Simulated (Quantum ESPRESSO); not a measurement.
Computed O K edges (Quantum ESPRESSO XSpectra, PBE (with +U on some cations), full core hole (charged cell), supercells with 5.5 to 5.9 Å between holes, Lorentzian half width 0.4 eV up to 4 eV, rising linearly to 1.75 eV at 25 eV (folded afterwards from narrower runs)) of these absorbers are given in random order:
A. TiO2 (Rutile, P4_2/mnm): 2 Ti at 1.95 Å and 1 Ti at 1.98 Å (distorted trigonal planar, site symmetry m2m)
B. NiO (Fm-3m): 6 Ni at 2.09 Å (octahedral, site symmetry m-3m)
C. SnO2 (Cassiterite, P4_2/mnm): 3 Sn at 2.05 Å (distorted trigonal planar, site symmetry m2m)

Energy from 528.3 eV of photon energy (total-energy differences plus the lowest empty eigenvalue of the charged cell, less 8.9 eV, the free-atom term for the hole's spin); mean of 1 over the first 20 eV. Such values are good to a few eV.

```csv
E (eV),spectrum 1,spectrum 2,spectrum 3
-2.0,0.04,0.07,0.06
-1.5,0.05,0.09,0.06
-1.0,0.05,0.11,0.07
-0.5,0.06,0.16,0.09
0.0,0.07,0.25,0.11
0.5,0.09,0.52,0.15
1.0,0.11,1.16,0.21
1.5,0.14,1.49,0.31
2.0,0.21,1.15,0.53
2.5,0.39,0.76,0.77
3.0,0.92,0.70,1.23
3.5,1.51,1.23,1.58
4.0,0.91,1.93,1.96
4.5,0.72,1.93,1.88
5.0,0.80,1.42,1.39
5.5,1.14,0.77,1.09
6.0,1.44,0.46,0.92
6.5,1.80,0.32,1.03
7.0,2.16,0.30,1.26
7.5,2.04,0.33,1.47
8.0,1.69,0.41,1.59
8.5,1.66,0.52,1.70
9.0,1.83,0.68,2.03
9.5,2.30,0.88,2.26
10.0,2.60,1.08,2.08
10.5,2.09,1.21,1.83
11.0,1.62,1.22,1.62
11.5,1.33,1.23,1.36
12.0,1.03,1.26,1.04
12.5,0.77,1.36,0.80
13.0,0.61,1.46,0.65
13.5,0.52,1.53,0.57
14.0,0.51,1.51,0.51
14.5,0.56,1.42,0.47
15.0,0.65,1.32,0.45
15.5,0.70,1.25,0.45
16.0,0.69,1.21,0.46
16.5,0.64,1.12,0.49
17.0,0.58,0.97,0.52
17.5,0.52,0.83,0.55
18.0,0.47,0.72,0.57
18.5,0.43,0.64,0.60
19.0,0.40,0.58,0.62
19.5,0.38,0.55,0.63
20.0,0.36,0.53,0.63
20.5,0.34,0.54,0.63
21.0,0.34,0.56,0.63
21.5,0.34,0.59,0.65
22.0,0.34,0.62,0.66
22.5,0.35,0.64,0.69
23.0,0.36,0.67,0.71
23.5,0.39,0.70,0.73
24.0,0.41,0.72,0.74
24.5,0.44,0.72,0.76
25.0,0.47,0.71,0.79
25.5,0.49,0.69,0.82
26.0,0.51,0.67,0.84
26.5,0.53,0.65,0.86
27.0,0.57,0.64,0.86
27.5,0.62,0.62,0.85
28.0,0.70,0.60,0.84
28.5,0.80,0.58,0.82
29.0,0.92,0.57,0.81
29.5,1.05,0.58,0.81
30.0,1.17,0.59,0.83
30.5,1.24,0.62,0.86
31.0,1.26,0.64,0.91
31.5,1.23,0.66,0.95
32.0,1.13,0.67,0.97
```

Question: Which spectrum belongs to which crystal?

Spectrum 1 is B (rising edge 531.2 eV, maxima 1.5 eV (1.53), 5.3 eV (2.20) and 8.1 eV (2.62) above its zero). Spectrum 2 is A (rising edge 528.9 eV, maxima 0.9 eV (1.49), 3.7 eV (2.02) and 13.2 eV (1.53) above its zero). Spectrum 3 is C (rising edge 530.5 eV, maxima 4.2 eV (2.08) and 9.4 eV (2.26) above its zero). After the best relative shift (up to 4 eV allowed) the most alike pair, SnO2 (Cassiterite, P4_2/mnm) and NiO (Fm-3m), differs by 34 % r.m.s., the least alike, NiO (Fm-3m) and TiO2 (Rutile, P4_2/mnm), by 63 %. Between 0 and 20 eV on the axis shown, these two part most near 7.2 eV, where NiO (Fm-3m) is higher by 1.9. The rising edges span 2.3 eV, lowest for TiO2 (Rutile, P4_2/mnm).

The spins start antiferromagnetically in a simple order, which needn't be the measured one; gap and edge can depend on it. Lifetime broadening is put in by hand, and intensities beyond about 20 eV depend on it. All cells keep the holes under 6.5 Å apart, so shapes are probably not fully converged. The structures are entries of the Crystallography Open Database, used as given.

Measured cost of this study's runs, whether or not they are used above, on shared hosts:

| program | run | level | formula | atoms | k-mesh | cutoff | core hole | hardware | runs | wall time |
| --- | --- | --- | --- | --- | --- | --- | --- | --- | --- | --- |
| Quantum ESPRESSO's pw.x | SCF | PBE | SnO2 | 6 | 6×6×8 | 50 Ry | – | 4 MPI ranks of Intel Xeon 6975P-C (Granite Rapids) | 1 | 29 s |
| Quantum ESPRESSO's pw.x | SCF | PBE | SnO2 | 12 | 4×4×4 | 50 Ry | various | 4 MPI ranks of Intel Xeon 6975P-C (Granite Rapids) | 2 | 40 to 58 s each |
| Quantum ESPRESSO's ld1.x | pseudopotential | PBE | SnO2 | 12 | – | – | FCH | 1 thread of Intel Xeon 6975P-C (Granite Rapids) | 1 | 0.86 s |
| Quantum ESPRESSO's xspectra.x | absorption spectrum | PBE | SnO2 | 12 | 5×5×5 | 50 Ry | FCH | 4 MPI ranks of Intel Xeon 6975P-C (Granite Rapids) | 1 | 2 min |
| Quantum ESPRESSO's pw.x | SCF | PBE+U, spin-polarised | NiO | 4 | 10×10×10 | 50 Ry | – | 8 MPI ranks of Arm Neoverse N1 | 1 | 3.1 min |
| Quantum ESPRESSO's pw.x | SCF | PBE+U, spin-polarised | NiO | 16 | 4×4×4 | 50 Ry | various | 8 MPI ranks of Arm Neoverse N1 | 2 | 5.7 to 7.4 min each |
| Quantum ESPRESSO's ld1.x | pseudopotential | PBE+U | NiO | 16 | – | – | FCH; HCH | 1 thread of Arm Neoverse N1 | 2 | 0.73 to 0.76 s each |
| Quantum ESPRESSO's xspectra.x | absorption spectrum | PBE+U | NiO | 16 | 6×6×6 | 50 Ry | FCH | 8 MPI ranks of Arm Neoverse N1 | 1 | 10 min |
| Quantum ESPRESSO's pw.x | SCF | PBE | TiO2 | 6 | 6×6×9 | 52 Ry | – | 8 MPI ranks of Arm Neoverse V2 | 1 | 27 s |
| Quantum ESPRESSO's pw.x | SCF | PBE | TiO2 | 12 | 4×4×4 | 52 Ry | various | 8 MPI ranks of Arm Neoverse V2 | 2 | 52 to 90 s each |
| Quantum ESPRESSO's ld1.x | pseudopotential | PBE | TiO2 | 12 | – | – | FCH | 1 thread of Arm Neoverse V2 | 1 | 0.63 s |
| Quantum ESPRESSO's xspectra.x | absorption spectrum | PBE | TiO2 | 12 | 5×5×5 | 52 Ry | FCH | 8 MPI ranks of Arm Neoverse V2 | 1 | 93 s |

Each time is that of one step. Some steps read the files of earlier runs, which need not all be listed here.

[Logs are printed without paths, hosts, clocks, repeated set-up lines and the standing remarks that a program may print on its own settings, such as how far it seeks lower states.]

[Hosts, paths, dates, database ids (printed as entryN), source tags and the programs' standing remarks are cut or masked in the printed files.]

[This study's Quantum ESPRESSO runs used version 7.5.]
